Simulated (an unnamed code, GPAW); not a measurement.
## BaSO (model structure): what the settings do to the optical spectrum

How far do the settings move the optical read-outs of BaSO (model structure)? The structure is a model built here, which may or may not match a known phase. It was built so: 1 of the 2 O atoms of the cell replaced by S in the I4/mmm structure of BaO2. The cell is first relaxed with the unnamed code.

Main program and level: GPAW 26.7.0; DFT, LDA, plane-wave PAW (GPAW data sets), scalar-relativistic, RPA, optical limit.

**1. Set-up**

The structure is tetragonal, space group I4mm (No. 107). Conventional cell: a = 4.186 Å, b = 4.186 Å, c = 7.464 Å, α = 90.00°, β = 90.00°, γ = 90.00°. Nearest to Ba lie 5 O at 2.92 to 3.07 Å and 5 S at 2.92 to 3.07 Å. S has 1 O at 1.63 Å nearest. Nearest to O lie 1 S at 1.63 Å and 5 Ba at 2.92 to 3.07 Å. 1 of the 2 O atoms of the cell replaced by S in the I4/mmm structure of BaO2. Farther neighbours and most contacts between anions are not listed.

**2. Relaxation**

The structure was built or cut out here, so it is relaxed before any spectrum is computed.

This step: DFT, LDA, plane-wave PAW, default files, scalar-relativistic, relaxation (unnamed code).

Contents of input.yaml:

```yaml
crystal:
  lattice:
    - [-2.09307112, 2.09307112, 3.73213697]
    - [2.09307112, -2.09307112, 3.73213697]
    - [2.09307112, 2.09307112, -3.73213697]
  atoms:
    - { symbol: Ba, position: [0.0, 0.0, 0.0] }
    - { symbol: S, position: [0.6093, 0.6093, 0.0] }
    - { symbol: O, position: [0.3907, 0.3907, 0.0] }
kpoints:
  mp_grid: { grid: [8, 8, 8] }
scf:
  occupations: { method: fermi_dirac, width: 0.05 }
hamiltonian:
  xc: lda
output:
  forces: true
  stress: true
  write_density: true
  write_potential: true
  elf: true
  volumetric_format: npy
relax:
  f_tol: 0.02
  max_steps: 50
  cell: {}
```

Launch:

```sh
$ dft run input.yaml --threads 1 --pin off --max-ram 4096MiB --backend cpu --events-out ev --progress --plain --runs-dir out
```

Numbers of over 12 decimals in the logs are rounded to 6 here.

The log of the run:

```text
Engine: dft, x86_64-unknown-linux-gnu
Pseudopotentials: kind: paw
Pseudopotential: Ba, paw, valence charge 10, recommended cutoff 420 eV (normal), Ba.paw
Pseudopotential: S, paw, valence charge 6, recommended cutoff 420 eV (normal), S.paw
Pseudopotential: O, paw, valence charge 6, recommended cutoff 420 eV (normal), O.paw
Functional definition: SPW92
  exchange = slater_x
  correlation = pw_c
[...]
F+E_penalty+E_count = -7206.99583708 eV   max|allowed force component| = 6.859e-3 eV/Å   (the final SCF, on the basis selected at the relaxed cell)
  cell:  # Å, volume = 63.9344 Å³
    - [-2.113706, 2.113706, 3.577546]
    - [2.113706, -2.113706, 3.577546]
    - [2.113706, 2.113706, -3.577546]
  atoms:
    - { symbol: Ba, position: [0.022425, 0.022425, 0] }
    - { symbol: S, position: [0.604499, 0.604499, 0] }
    - { symbol: O, position: [0.373076, 0.373076, 0] }
[key lines of the parts left out:]
SCF converged after 8 iterations
Free energy (F): -7206.995837 eV
Fermi energy:    8.507368 eV
P = ⅓ Tr σ = -0.0039 GPa (-0.039 kbar)
```

Elapsed: 34 s, on 1 thread of Intel Xeon 6975P-C (Granite Rapids), shared host; peak memory 0.46 GiB.

The steps of the relaxation:

| step | energy less that of the first step (eV) | largest force component (eV/Å) | pressure (GPa) | volume (Å³) |
| --- | --- | --- | --- | --- |
| 1 | 0.0000 | 0.8850 | -1.45 | 65.40 |
| 2 | -0.0137 | 0.5837 | 4.70 | 59.17 |
| 3 | -0.0605 | 0.4797 | 0.61 | 62.62 |
| 4 | -0.0695 | 0.1701 | -0.02 | 63.14 |
| 5 | -0.0794 | 0.3085 | 0.16 | 63.81 |
| 6 | -0.0819 | 0.0292 | -0.19 | 64.14 |
| 7 | -0.0825 | 0.0021 | 0.00 | 63.93 |
| 8* | -0.0821 | 0.0020 | -0.02 | 63.93 |
| 9 | -0.0821 | 0.0069 | 0.00 | 63.93 |
| 10* | -0.0821 | 0.0069 | 0.00 | 63.93 |

Relaxation steps marked * repeat the geometry before them on a plane-wave basis chosen anew for their cell, so energy and pressure can jump there.

The run keeps the 8 symmetry operations that it works with, so distortions that break them were not tested.

| conventional cell, symmetrised | before | after | change |
| --- | --- | --- | --- |
| a (Å) | 4.186 | 4.227 | +1.0 % |
| b (Å) | 4.186 | 4.227 | +1.0 % |
| c (Å) | 7.464 | 7.155 | -4.1 % |
| volume (Å³/atom) | 21.80 | 21.31 | -2.2 % |

The atoms that moved most (Å, as changes of fractional coordinates times the final cell):

| atom | dx | dy | dz | length |
| --- | --- | --- | --- | --- |
| Ba1 | 0.000 | 0.000 | 0.160 | 0.160 |
| O3 | 0.000 | 0.000 | -0.126 | 0.126 |
| S2 | 0.000 | 0.000 | -0.034 | 0.034 |

Final coordinates:

```
Ba S O
1.0
    -2.11371    2.11371    3.57755
     2.11371   -2.11371    3.57755
     2.11371    2.11371   -3.57755
Ba S O
1 1 1
Direct
  0.02242 0.02242 0.00000
  0.60450 0.60450 0.00000
  0.37308 0.37308 0.00000
```

The relaxation ends with a largest force component of 0.0069 eV/Å and a pressure of 0.00 GPa.

**3. Ground state**

First the ground state: is it a metal or has it a gap?

This step: DFT, LDA, plane-wave PAW (GPAW data sets), scalar-relativistic, ground state (GPAW 26.7.0).

Contents of gs.py:

```python
from ase import Atoms
from ase.dft.bandgap import bandgap
from gpaw import GPAW, PW, FermiDirac

atoms = Atoms(['Ba', 'S', 'O'],
              cell=[[-2.113706184500, 2.113706184500, 3.577545586300],
                    [2.113706184500, -2.113706184500, 3.577545586300],
                    [2.113706184500, 2.113706184500, -3.577545586300]],
              scaled_positions=[[0.022424980200, 0.022424980200, 1.000000000000],
                                [0.604499062700, 0.604499062700, 1.000000000000],
                                [0.373075957100, 0.373075957100, 0.000000000000]],
              pbc=[True, True, True])
atoms.calc = GPAW(mode=PW(450), xc='LDA', kpts={'size': (8, 8, 8), 'gamma': True},
                  occupations=FermiDirac(0.05), maxiter=150, txt='gs.txt')
print('energy (eV)', atoms.get_potential_energy())
print('Fermi level (eV)', atoms.calc.get_fermi_level())
print('valence electrons', atoms.calc.get_number_of_electrons())
print('gap (eV)', bandgap(atoms.calc, output=None)[0])
print('direct gap (eV)', bandgap(atoms.calc, direct=True, output=None)[0])
atoms.calc.write('gs.gpw')
```

Launch:

```sh
$ OMP_NUM_THREADS=1 python gs.py
```

The log of the run:

```text
__  _  _
 | _ |_)|_||  |
 |__||  | ||/\| - 26.7.0

Versions:
  Python: 3.12.14
  ASE:    3.29.0
  Numpy:  2.5.5
  Scipy:  1.18.1
  Libxc:  7.0.0

Input parameters:
  mode=PW(ecut=450.000000),
  kpts=MonkhorstPack(size=(8, 8, 8), gamma=True),
  maxiter=150,
  occupations=Occupations(name='fermi-dirac', width=0.05, fixmagmom=False),
  xc=XC(name='LDA')

Diagonalizing LCAO Hamiltonian
Converting LCAO to pw mode

       O
[...]
|         11 |         8.944 |     0.000 |
|         12 |        11.450 |     0.000 |

Gap: 1.029 eV
Transition (v -> c):
  (s=0, k=58, n=10, [0.50, 0.50, 0.50]) -> (s=0, k=53, n=11, [0.50, 0.38, 0.50])
Direct/indirect transitions are different
Direct gap: 1.176 eV
Transition at: (s=0, k=53, n=10, [0.50, 0.38, 0.50])

--- standard output ---
energy (eV) -16.953150
Fermi level (eV) 7.478939
valence electrons 22.0
gap (eV) 1.029330
direct gap (eV) 1.175588
[key lines of the parts left out:]
Converged in 10 steps
Free energy:     -16.953150
dipole moment: (-25.463220, -25.463220, 4.817479)  # |e|*Ang
```

Read-outs, printed or worked out from the files:

```
energy                 : -16.95 eV
Fermi energy           : 7.479 eV
gap on the k-mesh      : 1.029 eV
direct gap on the mesh : 1.176 eV
electrons              : 22
```

There is a gap, 1.03 eV on this mesh (points off the mesh can give less), so no carriers' term is needed.

**4. Bands for the response**

At the fixed density, many empty bands are solved on the mesh of the response, since the spectrum sums over them.

This step: DFT, LDA, plane-wave PAW (GPAW data sets), scalar-relativistic, bands at fixed density (GPAW 26.7.0).

Contents of nscf.py:

```python
from ase.dft.bandgap import bandgap
from gpaw import GPAW, FermiDirac

calc = GPAW('gs.gpw').fixed_density(kpts={'size': (12, 12, 12), 'gamma': True}, nbands=49, convergence={'bands': 43},
                                    occupations=FermiDirac(0.001), txt='nscf.txt')
print('gap (eV)', bandgap(calc, output=None)[0])
print('direct gap (eV)', bandgap(calc, direct=True, output=None)[0])
print('top band over the Fermi level (eV)', min(calc.get_eigenvalues(kpt=k)[42] for k in range(len(calc.get_ibz_k_points()))) - calc.get_fermi_level())
calc.write('full.gpw', mode='all')
```

Launch:

```sh
$ OMP_NUM_THREADS=1 python nscf.py
```

The log of the run:

```text
Diagonalizing LCAO Hamiltonian
Converting LCAO to pw mode
convergence criteria:
- Maximum integral of absolute [eigenst]ate change: 4e-08 eV^2 / valence electron
maximum number of iterations: 150

SCF iterations
|iter     |      energy | eigst |  dens |
|iter:   1||             | +3.57 |       |
|iter:   2||             | +2.31 |       |
|iter:   3||             | +1.31 |       |
[...]
|iter:  11||             | -6.06 |       |
|iter:  12||             | -6.86 |       |
|iter:  13||             | -7.45c|       |
SCF steps: 13
  __  _  _
 | _ |_)|_||  |
 |__||  | ||/\| - 26.7.0

Versions:
  Python: 3.12.14
  ASE:    3.29.0
  Numpy:  2.5.5
  Scipy:  1.18.1
  Libxc:  7.0.0

Input parameters:
  mode=PW(ecut=450.000000),
  convergence={'bands': 43},
  gpts=array([24, 24, 24]),
  kpts=MonkhorstPack(size=(12, 12, 12), gamma=True),
  maxiter=150,
  nbands=49,
  occupations=Occupations(name='fermi-dirac', width=0.001, fixmagmom=False),
  parallel={},
  xc=XC(name='LDA')

--- standard output ---
gap (eV) 0.614207
direct gap (eV) 0.614207
top band over the Fermi level (eV) 27.349778
```

This step gave:

```
gap on the k-mesh      : 0.6142 eV
direct gap on the mesh : 0.6142 eV
```

**5. Dielectric function, RPA**

Transitions between filled and empty bands, summed over the zone, give the optical response, so mesh, band count and broadening shape it.

The induced potential is part of this response.

This step: DFT, LDA, plane-wave PAW (GPAW data sets), scalar-relativistic, RPA, optical limit (GPAW 26.7.0).

Contents of df.py:

```python
from gpaw.response.df import DielectricFunction

df = DielectricFunction('full.gpw', frequencies={'type': 'nonlinear', 'domega0': 0.03, 'omega2': 8},
                        ecut=50,
                        eta=0.15,
                        nbands=43,
                        txt='df.txt')
for direction in ['x', 'z']:
    df.get_dielectric_function(xc='RPA', direction=direction, filename=f'df_{direction}.csv')
```

Launch:

```sh
$ OMP_NUM_THREADS=1 python df.py
```

The log of the run:

```text
Using integrator: PointIntegrator
NonLinearFrequencyDescriptor(from 0.000 to 58.017 eV, 484 points)
Nonperiodic BCs:  [False False False]
Using integrator: PointIntegrator
NonLinearFrequencyDescriptor(from 0.000 to 58.017 eV, 484 points)
Nonperiodic BCs:  [False False False]

Calculating chi0 body with:
    Ground state adapter containing:
    Number of spins: 1
    Number of kpoints: 1728
    Number of irreducible kpoints: 163
    Number of completely occupied states: 11
    Number of partially occupied states: 11

    Linear response parametrization:
    q_c: [0.0, 0.0, 0.0]
[...]
Calculating chi0 optical extensions with:
    Ground state adapter containing:
    Number of spins: 1
    Number of kpoints: 1728
    Number of irreducible kpoints: 163
    Number of completely occupied states: 11
    Number of partially occupied states: 11

    Linear response parametrization:
    Number of frequency points: 484
    Planewave cutoff: 50.0
    Number of bands: 43
    Number of planewaves: 61
    Broadening (eta): 0.15
Integrating chi0 head and wings.

Symmetries of q_c:
    Direct symmetries (Uq -> q): 8
    Indirect symmetries (TUq -> q): 8
In total 16 allowed symmetries.

163 groups of equivalent kpoints. 90.567130% reduction.

Integral kind: spectral function wings
```

This step gave:

```
electronic dielectric constant ε∞, mean over x, y and z (by symmetry where fewer were run) : 5.024
```

Sum at mesh points, not converged in k; values under the direct gap are tails of Lorentzian lines. The Im ε by photon energy; read off at these points:

| photon energy (eV) | E ∥ x | E ∥ z |
| --- | --- | --- |
| 0.00 | 0 | 0 |
| 0.50 | 0.237 | 0.0208 |
| 1.00 | 0.642 | 0.0768 |
| 1.50 | 0.670 | 0.142 |
| 2.00 | 0.720 | 0.248 |
| 2.50 | 1.21 | 0.593 |
| 2.90 | 1.78 | 1.15 |
| 3.00 | 1.70 | 1.25 |
| 3.50 | 1.47 | 0.854 |
| 4.00 | 1.19 | 0.589 |
| 4.50 | 1.62 | 0.820 |
| 5.00 | 4.45 | 3.42 |
| 5.42 | 6.06 | 6.92 |
| 5.50 | 5.96 | 6.76 |
| 6.00 | 6.16 | 6.06 |
| 6.07 | 6.18 | 5.79 |
| 6.50 | 5.13 | 5.43 |
| 6.93 | 4.12 | 7.99 |
| 7.00 | 3.95 | 7.86 |
| 7.50 | 2.27 | 5.62 |
| 8.00 | 1.64 | 4.04 |
| 8.50 | 2.37 | 2.91 |
| 9.00 | 2.48 | 2.92 |
| 9.50 | 2.75 | 3.26 |
| 10.00 | 2.81 | 3.23 |
| 10.50 | 2.66 | 3.07 |
| 11.00 | 2.56 | 2.87 |
| 11.50 | 1.56 | 2.45 |
| 12.00 | 1.41 | 2.26 |
| 12.50 | 1.18 | 1.88 |
| 13.00 | 1.05 | 1.78 |
| 13.50 | 1.09 | 1.59 |
| 14.00 | 1.24 | 1.71 |
| 14.50 | 1.27 | 1.78 |
| 15.00 | 1.25 | 1.53 |
| 15.50 | 1.36 | 1.32 |
| 16.00 | 1.27 | 1.07 |
| 16.50 | 1.14 | 1.06 |
| 17.00 | 1.22 | 1.06 |
| 17.50 | 1.10 | 1.09 |
| 18.00 | 1.19 | 1.06 |
| 18.50 | 1.27 | 1.05 |
| 19.00 | 1.35 | 1.69 |
| 19.50 | 1.39 | 1.47 |

The most distinct maxima of the Im ε (E ∥ x) lie at 6.07 and 10.03 eV, the highest at 6.07 eV. 

**6. Broadening, 0.3 eV**

Only the lines' width or shape changes, not the transitions.

Contents of df.py:

```python
from gpaw.response.df import DielectricFunction

df = DielectricFunction('full.gpw', frequencies={'type': 'nonlinear', 'domega0': 0.03, 'omega2': 8},
                        ecut=50,
                        eta=0.3,
                        nbands=43,
                        txt='df.txt')
for direction in ['x']:
    df.get_dielectric_function(xc='RPA', direction=direction, filename=f'df_{direction}.csv')
```

Launch:

```sh
$ OMP_NUM_THREADS=1 python df.py
```

The log of the run:

```text
Using integrator: PointIntegrator
NonLinearFrequencyDescriptor(from 0.000 to 58.017 eV, 484 points)
Nonperiodic BCs:  [False False False]
Using integrator: PointIntegrator
NonLinearFrequencyDescriptor(from 0.000 to 58.017 eV, 484 points)
Nonperiodic BCs:  [False False False]

Calculating chi0 body with:
    Ground state adapter containing:
    Number of spins: 1
    Number of kpoints: 1728
    Number of irreducible kpoints: 163
    Number of completely occupied states: 11
    Number of partially occupied states: 11

    Linear response parametrization:
    q_c: [0.0, 0.0, 0.0]
[...]
Calculating chi0 optical extensions with:
    Ground state adapter containing:
    Number of spins: 1
    Number of kpoints: 1728
    Number of irreducible kpoints: 163
    Number of completely occupied states: 11
    Number of partially occupied states: 11

    Linear response parametrization:
    Number of frequency points: 484
    Planewave cutoff: 50.0
    Number of bands: 43
    Number of planewaves: 61
    Broadening (eta): 0.3
Integrating chi0 head and wings.

Symmetries of q_c:
    Direct symmetries (Uq -> q): 8
    Indirect symmetries (TUq -> q): 8
In total 16 allowed symmetries.

163 groups of equivalent kpoints. 90.567130% reduction.

Integral kind: spectral function wings
```

This step gave:

```
electronic dielectric constant ε∞ along x : 5.070
```

The runs together. Table of Im ε by photon energy; read off at these points:

| photon energy (eV) | base run | broadening, 0.3 eV |
| --- | --- | --- |
| 0 | 0 | 0 |
| 1 | 0.642 | 0.599 |
| 2 | 0.720 | 0.815 |
| 3 | 1.70 | 1.58 |
| 4 | 1.19 | 1.41 |
| 5 | 4.45 | 4.08 |
| 6 | 6.16 | 5.57 |
| 7 | 3.95 | 3.79 |
| 8 | 1.64 | 1.93 |
| 9 | 2.48 | 2.45 |
| 10 | 2.81 | 2.62 |
| 11 | 2.56 | 2.35 |
| 12 | 1.41 | 1.42 |
| 13 | 1.05 | 1.13 |
| 14 | 1.24 | 1.23 |
| 15 | 1.25 | 1.28 |
| 16 | 1.27 | 1.25 |
| 17 | 1.22 | 1.19 |
| 18 | 1.19 | 1.19 |
| 19 | 1.35 | 1.33 |

ε∞ along x goes from 5.12 to 5.07.

**7. Local-field cutoff, 130 eV**

Local fields come from the short-wavelength part of the response; the cutoff sets how many plane waves describe it.

Contents of df.py:

```python
from gpaw.response.df import DielectricFunction

df = DielectricFunction('full.gpw', frequencies={'type': 'nonlinear', 'domega0': 0.03, 'omega2': 8},
                        ecut=130,
                        eta=0.15,
                        nbands=43,
                        txt='df.txt')
for direction in ['z']:
    df.get_dielectric_function(xc='RPA', direction=direction, filename=f'df_{direction}.csv')
```

Launch:

```sh
$ OMP_NUM_THREADS=1 python df.py
```

The log of the run:

```text
Using integrator: PointIntegrator
NonLinearFrequencyDescriptor(from 0.000 to 58.017 eV, 484 points)
Nonperiodic BCs:  [False False False]
Using integrator: PointIntegrator
NonLinearFrequencyDescriptor(from 0.000 to 58.017 eV, 484 points)
Nonperiodic BCs:  [False False False]

Calculating chi0 body with:
    Ground state adapter containing:
    Number of spins: 1
    Number of kpoints: 1728
    Number of irreducible kpoints: 163
    Number of completely occupied states: 11
    Number of partially occupied states: 11

    Linear response parametrization:
    q_c: [0.0, 0.0, 0.0]
[...]
Calculating chi0 optical extensions with:
    Ground state adapter containing:
    Number of spins: 1
    Number of kpoints: 1728
    Number of irreducible kpoints: 163
    Number of completely occupied states: 11
    Number of partially occupied states: 11

    Linear response parametrization:
    Number of frequency points: 484
    Planewave cutoff: 130.0
    Number of bands: 43
    Number of planewaves: 203
    Broadening (eta): 0.15
Integrating chi0 head and wings.

Symmetries of q_c:
    Direct symmetries (Uq -> q): 8
    Indirect symmetries (TUq -> q): 8
In total 16 allowed symmetries.

163 groups of equivalent kpoints. 90.567130% reduction.

Integral kind: spectral function wings
```

Read-outs, printed or worked out from the files:

- electronic dielectric constant ε∞ along z: 4.8

The runs together. Im ε against photon energy; read off at these points:

| photon energy (eV) | base run | local-field cutoff, 130 eV |
| --- | --- | --- |
| 0.00 | 0 | 0 |
| 0.50 | 0.0208 | 0.0205 |
| 1.00 | 0.0768 | 0.0762 |
| 1.50 | 0.142 | 0.141 |
| 2.00 | 0.248 | 0.247 |
| 2.50 | 0.593 | 0.589 |
| 3.00 | 1.25 | 1.24 |
| 3.10 | 1.28 | 1.27 |
| 3.50 | 0.854 | 0.848 |
| 4.00 | 0.589 | 0.581 |
| 4.50 | 0.820 | 0.811 |
| 5.00 | 3.42 | 3.39 |
| 5.42 | 6.92 | 6.91 |
| 5.50 | 6.76 | 6.74 |
| 6.00 | 6.06 | 6.05 |
| 6.50 | 5.43 | 5.01 |
| 6.93 | 7.99 | 7.17 |
| 7.00 | 7.86 | 7.18 |
| 7.50 | 5.62 | 5.55 |
| 8.00 | 4.04 | 4.14 |
| 8.50 | 2.91 | 3.03 |
| 9.00 | 2.92 | 3.05 |
| 9.50 | 3.26 | 3.45 |
| 10.00 | 3.23 | 3.34 |
| 10.50 | 3.07 | 3.11 |
| 11.00 | 2.87 | 2.92 |
| 11.50 | 2.45 | 2.49 |
| 12.00 | 2.26 | 2.32 |
| 12.50 | 1.88 | 1.88 |
| 13.00 | 1.78 | 1.72 |
| 13.50 | 1.59 | 1.44 |
| 14.00 | 1.71 | 1.67 |
| 14.50 | 1.78 | 1.75 |
| 15.00 | 1.53 | 1.55 |
| 15.50 | 1.32 | 1.35 |
| 16.00 | 1.07 | 1.08 |
| 16.50 | 1.06 | 1.06 |
| 17.00 | 1.06 | 1.07 |
| 17.50 | 1.09 | 1.07 |
| 18.00 | 1.06 | 1.03 |
| 18.50 | 1.05 | 0.998 |
| 19.00 | 1.69 | 1.62 |
| 19.21 | 1.91 | 1.94 |
| 19.50 | 1.47 | 1.58 |

ε∞ along z goes from 4.84 to 4.8.

(Part 1 of 2 ends here.)

[Machine, clock and banner lines and Python warnings are left out of the logs.]

[Logs are printed without paths, hosts, clocks, repeated set-up lines and the standing remarks that a program may print on its own settings, such as how far it seeks lower states.]

[Hosts, paths, dates, database ids (printed as entryN), source tags and the programs' standing remarks are cut or masked in the printed files.]
